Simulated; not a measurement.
# Cd_Li in LiNbF6 (R-3), charge 0

Wanted: the geometry of Cd_Li at charge 0 in LiNbF6 (R-3), and the states that it brings. We take a cell of 64 host atoms with 1 Li taken out and 1 Cd put in.

Program: an electronic-structure code. Level of theory: plane-wave PAW DFT, PBEsol; relaxation and single points of a defect supercell. Results are calculated unless marked as measured.

## 1. Starting point

The cell holds 64 atoms: 7 Li, 8 Nb, 48 F and 1 Cd. Its edges and angles: a = 11.121 Å, b = 11.121 Å, c = 11.121 Å, α = 60.0°, β = 60.0°, γ = 60.0°. It derives from LiNbF6 (space group R-3). Nearest the centre at fractional (0.250, 0.250, 0.750): Cd9 at 0.00 Å, F11 at 2.03 Å, F15 at 2.03 Å, F12 at 2.03 Å, F13 at 2.03 Å, F14 at 2.03 Å, F16 at 2.03 Å, Nb58 at 3.93 Å.

Structure file:

```xyz
64
Lattice="5.5583 3.2091 9.0824 -5.5583 3.2091 9.0824 0.0000 -6.4182 9.0824" Properties=species:S:1:pos:R:3 pbc="T T T"
Li    0.0000    0.0000    6.8118
Nb    0.0000    0.0000    0.0000
F    -1.4406   -0.8177    7.9843
F     0.0121    1.6565    7.9843
F     1.4285   -0.8388    7.9843
F     1.4406    0.8177    5.6393
F    -0.0121   -1.6565    5.6393
F    -1.4285    0.8388    5.6393
Cd    0.0000   -3.2091   11.3530
Nb    0.0000   -3.2091    4.5412
F    -1.4406   -4.0268   12.5255
F     0.0121   -1.5526   12.5255
F     1.4285   -4.0478   12.5255
F     1.4406   -2.3914   10.1805
F    -0.0121   -4.8656   10.1805
F    -1.4285   -2.3703   10.1805
Li   -2.7791    1.6045   11.3530
Nb   -2.7791    1.6045    4.5412
F    -4.2198    0.7868   12.5255
F    -2.7670    3.2610   12.5255
F    -1.3507    0.7658   12.5255
F    -1.3385    2.4223   10.1805
F    -2.7913   -0.0519   10.1805
F    -4.2076    2.4433   10.1805
Li   -2.7791   -1.6045   15.8942
Nb   -2.7791   -1.6045    9.0824
F    -4.2198   -2.4223   17.0667
F    -2.7670    0.0519   17.0667
F    -1.3507   -2.4433   17.0667
F    -1.3385   -0.7868   14.7217
F    -2.7913   -3.2610   14.7217
F    -4.2076   -0.7658   14.7217
Li    2.7791    1.6045   11.3530
Nb    2.7791    1.6045    4.5412
F     1.3385    0.7868   12.5255
F     2.7913    3.2610   12.5255
F     4.2076    0.7658   12.5255
F     4.2198    2.4223   10.1805
F     2.7670   -0.0519   10.1805
F     1.3507    2.4433   10.1805
Li    2.7791   -1.6045   15.8942
Nb    2.7791   -1.6045    9.0824
F     1.3385   -2.4223   17.0667
F     2.7913    0.0519   17.0667
F     4.2076   -2.4433   17.0667
F     4.2198   -0.7868   14.7217
F     2.7670   -3.2610   14.7217
F     1.3507   -0.7658   14.7217
Li    0.0000    3.2091   15.8942
Nb    0.0000    3.2091    9.0824
F    -1.4406    2.3914   17.0667
F     0.0121    4.8656   17.0667
F     1.4285    2.3703   17.0667
F     1.4406    4.0268   14.7217
F    -0.0121    1.5526   14.7217
F    -1.4285    4.0478   14.7217
Li    0.0000    0.0000   20.4355
Nb    0.0000    0.0000   13.6236
F    -1.4406   -0.8177   21.6080
F     0.0121    1.6565   21.6080
F     1.4285   -0.8388   21.6080
F     1.4406    0.8177   19.2629
F    -0.0121   -1.6565   19.2629
F    -1.4285    0.8388   19.2629
```

Screening for the image-charge correction: ε∞ = 2.11, ε0 = 6.37, from a response run on this crystal (DFPT, PBEsol) at that run's own cell.

The cell's shortest repeat is 11.1 Å.

The total moment is held at 1 μB.

## 2. Relaxation, PBEsol

Each atom starts 0.05 Å or so off its site in a random direction: a symmetric start keeps its symmetry, and would miss off-centre moves and Jahn–Teller distortions. Forces are taken at one point at (¼, ¼, ¼). The electron count is odd, so at least one spin is unpaired; this run locks the moment at 1 μB.

File q0_M1.relax/input.yaml:

```yaml
crystal:
  lattice:
    - [2.77914158, 1.60453816, 4.54121163]
    - [-2.77914158, 1.60453816, 4.54121163]
    - [0.0, -3.20907626, 4.54121165]
  atoms:
    - { symbol: Li, position: [0.5, 0.5, 0.5] }
    - { symbol: Nb, position: [0.0, 0.0, 0.0] }
    - { symbol: F, position: [0.2419393, 0.76031231, 0.7559414] }
    - { symbol: F, position: [0.76031231, 0.7559414, 0.2419393] }
    - { symbol: F, position: [0.7559414, 0.2419393, 0.76031231] }
    - { symbol: F, position: [0.7580607, 0.23968769, 0.2440586] }
    - { symbol: F, position: [0.23968769, 0.2440586, 0.7580607] }
    - { symbol: F, position: [0.2440586, 0.7580607, 0.23968769] }
  supercell: [2, 2, 2]
  defects: [{ substitution: { at: 8, symbol: Cd } }]
basis:
  ecutwfc: 420
  xc_grid: 2
hamiltonian:
  xc: pbesol
kpoints:
  mp_grid: { grid: [1, 1, 1], shift: [0.25, 0.25, 0.25] }
magnetization:
  spin_polarized: true
  initial_magnetization: 1
  spin_locking: { lock_magnetization: hard }
scf:
  occupations: { method: fixed }
  max_iter: 100
output:
  forces: true
  charged_corrections: { epsilon: 2.11, static_epsilon: 6.37 }
relax:
  f_tol: 0.02
  max_steps: 80
  random_displacement: { amplitude: 0.05, seed: 5400 }
checkpoint:
  write: "../q0_M1.relax.run"
  compress: false
  write_wavefunctions: true
  write_every: 100000
```

The run is started by

```console
> dft run input.yaml --threads 4 --pin off --max-ram 7536MiB --backend cpu --events-out ev --progress --plain --runs-dir out
```

Numbers of over 12 decimals in the logs are rounded to 6 here.

What it wrote:

```text
[... repeated set-up lines and file paths are left out, and long positions are rounded to six places ...]
Engine: dft, x86_64-unknown-linux-gnu
Pseudopotentials: kind: paw
Pseudopotential: Li, paw, valence charge 3, recommended cutoff 420 eV (normal), Li.paw
Pseudopotential: Nb, paw, valence charge 13, recommended cutoff 420 eV (normal), Nb.paw
Pseudopotential: F, paw, valence charge 7, recommended cutoff 420 eV (normal), F.paw
Pseudopotential: Cd, paw, valence charge 20, recommended cutoff 420 eV (normal), Cd.paw
Functional definition: PBEsol
  exchange = pbesol_x
  correlation = pbesol_c
Crystal: 64 atoms, lattice volume = 972.017 Å³
Basis set: ecut = 420 eV, 18907 PW (Γ), exchange–correlation on 150×150×150 points (8 copies of the dense FFT grid, shifted against one another)
Bands: 305, of which v1, the nominal top of the filled ones, is band 241 counted from 1 (240 counted from 0)
Symmetry: 1 space group operations
k-points: 1
Non-local potential: Li, projectors of the file, l = 0: 3, l = 1: 2, l = 2: 1
Non-local potential: Nb, projectors of the file, l = 0: 3, l = 1: 2, l = 2: 2, l = 3: 1
Non-local potential: F, projectors of the file, l = 0: 2, l = 1: 2, l = 2: 1
Non-local potential: Cd, projectors of the file, l = 0: 3, l = 1: 2, l = 2: 2, l = 3: 1
PAW form: soft (Blöchl's): semilocal exchange-correlation on the pseudo side does not see the compensation charge
PAW frozen core: Nb, regenerated for the run's functional, and the local potential with it (the file was generated under x = pbe(κ = 0.804, μ = 0.219515), c = pbe(β = 0.066725))
PAW frozen core: F, regenerated for the run's functional, and the local potential with it (the file was generated under x = pbe(κ = 0.804, μ = 0.219515), c = pbe(β = 0.066725))
PAW frozen core: Cd, regenerated for the run's functional, and the local potential with it (the file was generated under x = pbe(κ = 0.804, μ = 0.219515), c = pbe(β = 0.066725))
PAW one-centre angular grid: Li, 110 points (default); XC on 64 Gauss nodes
PAW one-centre angular grid: Nb, 590 points (default); XC on 64 Gauss nodes
PAW one-centre angular grid: F, 110 points (default); XC on 64 Gauss nodes
PAW one-centre angular grid: Cd, 590 points (default); XC on 64 Gauss nodes
Initial density: superposition of atomic densities (chi_scale 0.1, normalization cell, long waves kept (reshape's long-wave potential 0.89 eV rms))
Starting moments: Σ|m| = 1 μB on 64 of 64 sites
Initial wavefunctions: pseudopotential atomic-orbital guess
Functional: x = pbesol(κ = 0.804, μ = 0.123457), c = pbesol(β = 0.046)
SCF iter   1: F=—  HF=-84071.821504 eV  |F-HF|=—  |Δ(HF+E_count)|=         —  Δρ=3.96e-2 (↑3.96e-2 ↓3.80e-2)  dr2=7.50e1  dr2_m=1.31e-1  M=1.000 μB ∫|m|=1.063 μB  β_m=0.30  ethr=3.10e-3  ⟨swp⟩=4.0  Hψ=2234  notcnv=0  defer=94
preconditioner: auto → Resta (q_TF=auto, 2.426 Å⁻¹)  ε∞=3.6  [insulator: Δε(μ)=1.174 eV  Ē_g=14.664 eV  n_scr=258 (ndim 8)  ℏωp=23.6 eV  f_vac=0.214  ε∞_Penn≈3.6]
spin=Collinear: Resta preconditioning applied to the charge; magnetization (m = ρ↑ − ρ↓) channel mixes plain (no charge-response kernel on spin).
SCF iter   2: F=—  HF=-84056.540510 eV  |F-HF|=—  |Δ(HF+E_count)|=    1.53e1  Δρ=2.34e-2 (↑2.34e-2 ↓2.05e-2)  dr2=2.13e1  dr2_m=3.72e-1  M=1.000 μB ∫|m|=1.083 μB  β_m=0.42  ethr=3.10e-3  ⟨swp⟩=3.0  Hψ=1148  notcnv=0  defer=120
SCF iter   3: F=—  HF=-84052.564424 eV  |F-HF|=—  |Δ(HF+E_count)|=    3.98e0  Δρ=1.69e-2 (↑1.69e-2 ↓9.03e-3)  dr2=9.73e0  dr2_m=4.24e-1  M=1.000 μB ∫|m|=1.114 μB  β_m=0.41  ethr=3.10e-3  ⟨swp⟩=2.0  Hψ=1154  notcnv=0  defer=109
SCF iter   4: F=—  HF=-84051.604666 eV  |F-HF|=—  |Δ(HF+E_count)|=   9.60e-1  Δρ=1.44e-2 (↑1.44e-2 ↓5.54e-3)  dr2=6.05e0  dr2_m=3.70e-1  M=1.000 μB ∫|m|=1.153 μB  β_m=0.45  ethr=2.02e-3  ⟨swp⟩=2.0  Hψ=944  notcnv=0  defer=119
SCF iter   5: F=—  HF=-84051.179281 eV  |F-HF|=—  |Δ(HF+E_count)|=   4.25e-1  Δρ=1.19e-2 (↑1.19e-2 ↓4.04e-3)  dr2=3.87e0  dr2_m=2.70e-1  M=1.000 μB ∫|m|=1.175 μB  β_m=0.51  ethr=1.26e-3  ⟨swp⟩=2.0  Hψ=562  notcnv=0  defer=112
SCF iter   6: F=—  HF=-84051.079546 eV  |F-HF|=—  |Δ(HF+E_count)|=   9.97e-2  Δρ=1.29e-2 (↑1.29e-2 ↓2.97e-3)  dr2=4.56e0  dr2_m=3.35e-1  M=1.000 μB ∫|m|=1.181 μB  β_m=0.45  ethr=8.05e-4  ⟨swp⟩=2.5  Hψ=875  notcnv=0  defer=115
SCF iter   7: F=—  HF=-84051.278059 eV  |F-HF|=—  |Δ(HF+E_count)|=   1.99e-1  Δρ=1.32e-2 (↑1.32e-2 ↓1.46e-3)  dr2=4.36e0  dr2_m=3.59e-1  M=1.000 μB ∫|m|=1.203 μB  β_m=0.57  ethr=8.05e-4  ⟨swp⟩=3.5  Hψ=1462  notcnv=0  defer=121
SCF iter   8: F=—  HF=-84050.920335 eV  |F-HF|=—  |Δ(HF+E_count)|=   3.58e-1  Δρ=1.19e-2 (↑1.19e-2 ↓1.35e-3)  dr2=3.45e0  dr2_m=3.13e-1  M=1.000 μB ∫|m|=1.189 μB  β_m=0.56  ethr=8.05e-4  ⟨swp⟩=2.0  Hψ=1048  notcnv=0  defer=109
SCF iter   9: F=—  HF=-84050.916434 eV  |F-HF|=—  |Δ(HF+E_count)|=   3.90e-3  Δρ=1.13e-2 (↑1.13e-2 ↓1.30e-3)  dr2=3.28e0  dr2_m=2.82e-1  M=1.000 μB ∫|m|=1.176 μB  β_m=0.50  ethr=7.17e-4  ⟨swp⟩=1.0  Hψ=515  notcnv=0  defer=106
SCF iter  10: F=—  HF=-84050.892449 eV  |F-HF|=—  |Δ(HF+E_count)|=   2.40e-2  Δρ=8.82e-3 (↑8.82e-3 ↓1.02e-3)  dr2=1.97e0  dr2_m=1.69e-1  M=1.000 μB ∫|m|=1.157 μB  β_m=0.46  ethr=6.82e-4  ⟨swp⟩=1.5  Hψ=516  notcnv=0  defer=108
SCF iter  11: F=—  HF=-84050.907937 eV  |F-HF|=—  |Δ(HF+E_count)|=   1.55e-2  Δρ=1.00e-2 (↑1.00e-2 ↓6.56e-4)  dr2=2.57e0  dr2_m=2.20e-1  M=1.000 μB ∫|m|=1.177 μB  β_m=0.51  ethr=4.10e-4  ⟨swp⟩=1.5  Hψ=595  notcnv=0  defer=102
SCF iter  12: F=—  HF=-84050.871118 eV  |F-HF|=—  |Δ(HF+E_count)|=   3.68e-2  Δρ=7.48e-3 (↑7.48e-3 ↓6.78e-4)  dr2=1.39e0  dr2_m=1.24e-1  M=1.000 μB ∫|m|=1.143 μB  β_m=0.50  ethr=4.10e-4  ⟨swp⟩=1.0  Hψ=516  notcnv=0  defer=95
SCF iter  13: F=—  HF=-84050.867452 eV  |F-HF|=—  |Δ(HF+E_count)|=   3.67e-3  Δρ=5.30e-3 (↑5.30e-3 ↓4.09e-4)  dr2=6.37e-1  dr2_m=6.13e-2  M=1.000 μB ∫|m|=1.114 μB  β_m=0.38  ethr=2.88e-4  ⟨swp⟩=1.0  Hψ=577  notcnv=0  defer=107
SCF iter  14: F=—  HF=-84050.863243 eV  |F-HF|=—  |Δ(HF+E_count)|=   4.21e-3  Δρ=4.77e-3 (↑4.77e-3 ↓4.30e-4)  dr2=5.74e-1  dr2_m=4.96e-2  M=1.000 μB ∫|m|=1.105 μB  β_m=0.50  ethr=1.32e-4  ⟨swp⟩=1.0  Hψ=519  notcnv=0  defer=94
SCF iter  15: F=—  HF=-84050.871221 eV  |F-HF|=—  |Δ(HF+E_count)|=   7.98e-3  Δρ=6.25e-3 (↑6.25e-3 ↓2.84e-4)  dr2=8.59e-1  dr2_m=8.62e-2  M=1.000 μB ∫|m|=1.111 μB  β_m=0.33  ethr=1.19e-4  ⟨swp⟩=1.5  Hψ=520  notcnv=0  defer=99
SCF iter  16: F=—  HF=-84050.866373 eV  |F-HF|=—  |Δ(HF+E_count)|=   4.85e-3  Δρ=5.66e-3 (↑5.66e-3 ↓3.18e-4)  dr2=7.19e-1  dr2_m=7.03e-2  M=1.000 μB ∫|m|=1.110 μB  β_m=0.24  ethr=1.19e-4  ⟨swp⟩=1.0  Hψ=586  notcnv=0  defer=94
[...]
SCF 1 converged in 40 iterations: F = -84050.854434 eV  dr2 = 1.64e-7
  greatest PAW one-centre occupation: 1.001 electrons in one spin orbital (limit 2), on the Cd atom at site 8 (counted from 0), in its partial waves of l = 1
relax step   1: F+E_penalty+E_count = -84050.85443388 eV  Δ(F+E_penalty+E_count) = +0.000e0 eV  max|allowed force component| = 4.088e0 eV/Å  Δτ_max = 0.0000 Å  (40 SCF iters, dr2 threshold 1.00e-5 eV, accepted)
[... the SCF cycles and remarks between the steps are left out from here to the last step ...]
relax step   2: F+E_penalty+E_count = -84052.58978540 eV  Δ(F+E_penalty+E_count) = -1.735e0 eV  max|allowed force component| = 1.386e0 eV/Å  Δτ_max = 0.1183 Å  (24 SCF iters, dr2 threshold 1.00e-4 eV, accepted)
relax step   3: F+E_penalty+E_count = -84052.87493715 eV  Δ(F+E_penalty+E_count) = -2.852e-1 eV  max|allowed force component| = 1.426e-1 eV/Å  Δτ_max = 0.0890 Å  (20 SCF iters, dr2 threshold 1.00e-4 eV, accepted)
relax step   4: F+E_penalty+E_count = -84052.89654769 eV  Δ(F+E_penalty+E_count) = -2.161e-2 eV  max|allowed force component| = 1.452e-1 eV/Å  Δτ_max = 0.0889 Å  (18 SCF iters, dr2 threshold 1.27e-6 eV, accepted)
relax step   5: F+E_penalty+E_count = -84052.99027410 eV  Δ(F+E_penalty+E_count) = -9.373e-2 eV  max|allowed force component| = 1.688e-1 eV/Å  Δτ_max = 0.1434 Å  (26 SCF iters, dr2 threshold 1.32e-6 eV, accepted)
relax step   6: F+E_penalty+E_count = -84053.08304901 eV  Δ(F+E_penalty+E_count) = -9.277e-2 eV  max|allowed force component| = 2.762e-1 eV/Å  Δτ_max = 0.1949 Å  (25 SCF iters, dr2 threshold 2.85e-5 eV, accepted)
relax step   7: F+E_penalty+E_count = -84053.12351702 eV  Δ(F+E_penalty+E_count) = -4.047e-2 eV  max|allowed force component| = 7.527e-2 eV/Å  Δτ_max = 0.0857 Å  (21 SCF iters, dr2 threshold 7.63e-5 eV, accepted)
relax step   8: F+E_penalty+E_count = -84053.12673326 eV  Δ(F+E_penalty+E_count) = -3.216e-3 eV  max|allowed force component| = 1.769e-2 eV/Å  Δτ_max = 0.0168 Å  (20 SCF iters, dr2 threshold 4.21e-7 eV, accepted)
iter 1 solved again at ethr=1.00e-12 eV; its pass at ethr=3.10e-3 eV (dr2=4.36e-9 eV) is discarded
SCF iter   1: F=—  HF=-84053.126733 eV  |F-HF|=—  |Δ(HF+E_count)|=         —  Δρ=4.18e-7 (↑4.18e-7 ↓2.29e-7)  dr2=4.22e-9  dr2_m=3.16e-10  M=1.000 μB ∫|m|=1.070 μB  β_m=0.30  ethr=1.00e-12  ⟨swp⟩=2.0  Hψ=1919  notcnv=0  defer=80
iter 2 did not close the SCF: its close was put off for a magnetic moment that had not settled (scf_convergence_deferred on its scf_iter line)
SCF iter   2: F=-84053.126733 eV  HF=-84053.126733 eV  |F-HF|=4.55e-8  |Δ(HF+E_count)|=   1.73e-9  Δρ=1.45e-6 (↑1.45e-6 ↓1.72e-7)  dr2=5.58e-8  dr2_m=4.59e-9  M=1.000 μB ∫|m|=1.070 μB  β_m=0.20  ethr=1.00e-12  ⟨swp⟩=2.0  Hψ=881  notcnv=0  recentre
iter 3 did not close the SCF: its close was put off for a magnetic moment that had not settled (scf_convergence_deferred on its scf_iter line)
SCF iter   3: F=-84053.126733 eV  HF=-84053.126733 eV  |F-HF|=3.38e-8  |Δ(HF+E_count)|=  5.09e-10  Δρ=1.27e-6 (↑1.27e-6 ↓1.77e-7)  dr2=4.24e-8  dr2_m=3.49e-9  M=1.000 μB ∫|m|=1.070 μB  β_m=0.14  ethr=1.00e-12  ⟨swp⟩=1.0  Hψ=1170  notcnv=0
iter 4 did not close the SCF: its close was put off for a magnetic moment that had not settled (scf_convergence_deferred on its scf_iter line)
SCF iter   4: F=-84053.126733 eV  HF=-84053.126733 eV  |F-HF|=4.89e-9  |Δ(HF+E_count)|=  5.82e-11  Δρ=5.87e-7 (↑5.87e-7 ↓1.62e-7)  dr2=8.64e-9  dr2_m=7.34e-10  M=1.000 μB ∫|m|=1.070 μB  β_m=0.11  ethr=1.00e-12  ⟨swp⟩=1.0  Hψ=1148  notcnv=0
SCF iter   5: F=-84053.126733 eV  HF=-84053.126733 eV  |F-HF|=1.82e-9  |Δ(HF+E_count)|=   1.72e-9  Δρ=3.13e-7 (↑3.13e-7 ↓5.97e-8)  dr2=2.39e-9  dr2_m=2.01e-10  M=1.000 μB ∫|m|=1.070 μB  ethr=1.00e-12  ⟨swp⟩=1.0  Hψ=1172  notcnv=0
SCF 9 converged in 5 iterations: F = -84053.126733 eV  dr2 = 2.39e-9
relax step   9: F+E_penalty+E_count = -84053.12673326 eV  Δ(F+E_penalty+E_count) = -5.966e-10 eV  max|allowed force component| = 1.768e-2 eV/Å  Δτ_max = 0.0000 Å  (5 SCF iters, accepted)
NSCF: frozen V_eff on 1 k-points
the band table was solved once a step of the walk had ended and its energy, with any forces and stress, was formed, with the checks that follow a solve (2384 applications of the Hamiltonian). They found nothing against the state; [...]
SCF converged after 5 iterations
Magnetization: 1.0000 μB (241.0000 up, 240.0000 down)
Absolute magnetization: 1.0758 μB (∫|ρ↑−ρ↓|, with the PAW one-centre terms)
Spin contamination: 0.0012 ħ² per cell (⟨S²⟩ above its minimum at these occupations)
Per-site moments (μB) at R_I (Å): [(-8.791326614561351e-6, 0.836500), (0.077197, 0.780514), (0.000746615, 0.786283), [... 61 left out ...]
Free energy (F): -84053.126733 eV
Harris-Foulkes:  -84053.126733 eV  (|F-HF|=1.82e-9)
Internal energy: -84053.126733 eV  (E = F + TS)
E sigma→0 (E₀):  -84053.126733 eV
Fermi energy:    4.751403 (↑ 4.751403, ↓ -0.672565) eV
--- Per-component energies (eV) ---
  E_band       = -6085.341419
  E_kinetic    = 13664.835121
  E_local      = -52609.811047  (includes V_loc(G=0)·N_el)
  E_nonlocal   = 4268.862351
  E_hartree    = 20036.882026
  E_xc         = -5395.688289
  E_vxc        = -6850.509194  (∫ρ·V_xc dr)
  E_paw        = -37572.880528  (= ΣΔE_a)
  E_vpaw       = -4632.580894  (= ΣTr[D̂ρ^β])
  E_aug_tail   = 0.097858  (compensation charges beyond the density's cutoff)
  E_ewald      = -26449.313103
  E_core_change = 3.888878  (= ΣΔE_core)
  E_smearing   = -0.000000  (= −TS)
  E_closure    = 0.000000  (closes the sum)
  Σ components = -84053.126733   (vs F -84053.126733, Δ=0.00e0)
--- Forces (eV/Å), atoms counted from 1 ---
  atom   1  Li    -0.00273491    -0.00148885    -0.00258409
  atom   2  Nb     0.00071884     0.01714463     0.00821693
  [... 6 atoms left out ...]
  atom   9  Cd    -0.00199675    -0.00319829     0.00070960
  [... 1 atom left out ...]
  atom  11  F      0.00639425     0.00469096    -0.00626835
  atom  12  F     -0.00573917    -0.00662161    -0.01292645
  atom  13  F      0.00115851    -0.00524386     0.00795773
  atom  14  F     -0.01102124    -0.00467065     0.00656507
  atom  15  F      0.00472370     0.00632456     0.01477402
  atom  16  F     -0.00440416     0.00657382    -0.00620201
  [... 1 atom left out ...]
  atom  18  Nb     0.01722093    -0.00654940     0.00321322
  [... 15 atoms left out ...]
  atom  34  Nb     0.00247956     0.01495817    -0.01198151
  [... 23 atoms left out ...]
  atom  58  Nb    -0.00546519    -0.01459531    -0.01227116
  [... 6 atoms left out ...]
  max |Σ_I F_I| component: 7.33e-6 eV/Å
--- Band table (eV) ---
  k-point 0 ↑: bands = ["-98.4081", "-59.5622", "-59.5565", "-59.5515", [... 297 left out ...] "12.2732", "12.7194", "12.8027", "12.9397"]
  k-point 0 ↓: bands = ["-98.4079", "-59.5621", "-59.5559", "-59.5514", [... 297 left out ...] "12.2800", "12.7233", "12.8112", "12.9482"]
--- Relaxed structure (9 steps of the walk, 9 accepted, 0 SCFs on fresh bases) ---
  F+E_penalty+E_count = -84053.12673326 eV   max|allowed force component| = 1.768e-2 eV/Å
  atoms:
    - { symbol: Li, position: [0.249520, 0.249884, 0.250853] }
    - { symbol: Nb, position: [-0.009783, -0.007353, 0.008300] }
    [... 6 atoms left out ...]
    - { symbol: Cd, position: [0.249221, 0.249776, 0.750610] }
    [... 1 atom left out ...]
    - { symbol: F, position: [0.090026, 0.411429, 0.861516] }
    - { symbol: F, position: [0.409850, 0.361610, 0.641414] }
    - { symbol: F, position: [0.340933, 0.112374, 0.931467] }
    - { symbol: F, position: [0.409085, 0.087810, 0.640401] }
    - { symbol: F, position: [0.087755, 0.138860, 0.860166] }
    - { symbol: F, position: [0.157397, 0.387636, 0.569912] }
    [... 1 atom left out ...]
    - { symbol: Nb, position: [-0.009603, 0.508863, 0.008369] }
    [... 15 atoms left out ...]
    - { symbol: Nb, position: [0.505600, -0.006781, 0.008215] }
    [... 23 atoms left out ...]
    - { symbol: Nb, position: [0.507580, 0.507637, 0.493255] }
    [... 6 atoms left out ...]
```

The job ended after 5.1 min (4 threads of Intel Xeon 6975P-C (Granite Rapids), shared host; peak memory 3.4 GiB; 20 min of CPU time).

The steps of the relaxation:

| step | energy less that of the first step (eV) | largest force component (eV/Å) |
| --- | --- | --- |
| 1 | 0.0000 | 4.0879 |
| 2 | -1.7354 | 1.3860 |
| 3 | -2.0205 | 0.1426 |
| 4 | -2.0421 | 0.1452 |
| 5 | -2.1358 | 0.1688 |
| 6 | -2.2286 | 0.2762 |
| 7 | -2.2691 | 0.0753 |
| 8 | -2.2723 | 0.0177 |
| 9 | -2.2723 | 0.0177 |

The atoms that moved most (Å, from the sites as typed, ahead of the random displacement, the mean shift of all atoms taken out):

| atom | dx | dy | dz | length |
| --- | --- | --- | --- | --- |
| F16 | 0.154 | 0.469 | -0.053 | 0.496 |
| F13 | -0.152 | -0.469 | 0.053 | 0.496 |
| F53 | -0.239 | -0.341 | -0.036 | 0.418 |
| F56 | 0.237 | 0.339 | 0.039 | 0.416 |
| F15 | -0.266 | 0.079 | -0.309 | 0.415 |
| F12 | 0.262 | -0.081 | 0.308 | 0.412 |
| F14 | 0.351 | -0.117 | 0.150 | 0.399 |
| F45 | 0.008 | -0.319 | -0.224 | 0.390 |

The largest force component ends at 0.0177 eV/Å, within the tolerance of 0.02 eV/Å. The energy fell by 2.27 eV, counted from the randomly displaced start.

Neighbours of Cd9 at the end:

| atom | distance (Å) |
| --- | --- |
| F14 | 2.175 |
| F11 | 2.176 |
| F15 | 2.180 |
| F12 | 2.180 |
| F16 | 2.199 |
| F13 | 2.200 |
| Nb26 | 4.041 |
| Nb34 | 4.041 |
| Nb2 | 4.058 |
| Nb58 | 4.059 |
| Nb42 | 4.059 |
| Nb18 | 4.064 |
| F24 | 4.095 |
| F21 | 4.100 |

[end of part 1 of 2]

[Logs are printed without paths, hosts, clocks, repeated set-up lines and the standing remarks that a program may print on its own settings, such as how far it seeks lower states.]

[Hosts, paths, dates, database ids (printed as entryN), source tags and the programs' standing remarks are cut or masked in the printed files.]

[A defect's name tells the site on which it was built; relaxed atoms can leave that site.]

[For some hosts the program warned that the k-mesh of the response run may be too coarse for force constants and the static dielectric constant; such warnings are not shown here.]
